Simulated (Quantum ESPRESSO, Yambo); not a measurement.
Planning a run of Yambo 5.3.0 on Mg2Si (Fm-3m). The input:

```
optics
bss
bse
em1s
dipoles
rim_cut
RandQpts= 1000000
RandGvec= 1 RL
Chimod= "HARTREE"
BSKmod= "SEX"
BSEmod= "resonant"
BSSmod= "d"
BSENGexx= 30 Ry
BSENGBlk= 4 Ry
% BSEQptR
 1 | 1 |
%
% BSEBands
 10 | 16 |
%
% BEnRange
 0 | 5 | eV
%
% BDmRange
 0.1 | 0.1 | eV
%
BEnSteps= 101
% BLongDir
 1 | 0 | 0 |
%
% BndsRnXs
 1 | 79 |
%
NGsBlkXs= 4 Ry
% LongDrXs
 1 | 1 | 1 |
%
% KfnQP_E
 0.502 | 1.0 | 1.0 |
%
WRbsWF
```

```sh
OMP_NUM_THREADS=1 mpirun -n 4 yambo -F bse11.in -J bse11 -C bse11 > bse11.log
```

The stored states that it reads are on a 6×6×6 mesh. The structure is cubic, space group Fm-3m (No. 225). Conventional cell: a = 6.350 Å, b = 6.350 Å, c = 6.350 Å, α = 90.00°, β = 90.00°, γ = 90.00°. Nearest to Mg lie 4 Si at 2.75 Å. Nearest to Si lie 8 Mg at 2.75 Å. Farther neighbours are not listed.

Q: Estimate wall time and host memory on 4 MPI ranks of Arm Neoverse V1, shared host.

It took 3.7 min; on shared hardware allow 1.9 min to 7.4 min. Peak host memory was 1.7 GiB.

The kernel grows as the square of the matrix size, and full diagonalisation as its cube.

[Paths, hosts, dates, memory and timing lines, banners, echoed tables and standing remarks are left out of the program output.]

[Logs are printed without paths, hosts, clocks, repeated set-up lines and the standing remarks that a program may print on its own settings, such as how far it seeks lower states.]

[Runs of the session that timed out or met a known fault of the program may be left out.]

[Hosts, paths, dates, database ids (printed as entryN), source tags and the programs' standing remarks are cut or masked in the printed files.]

[This study's Quantum ESPRESSO runs used version 7.5.]
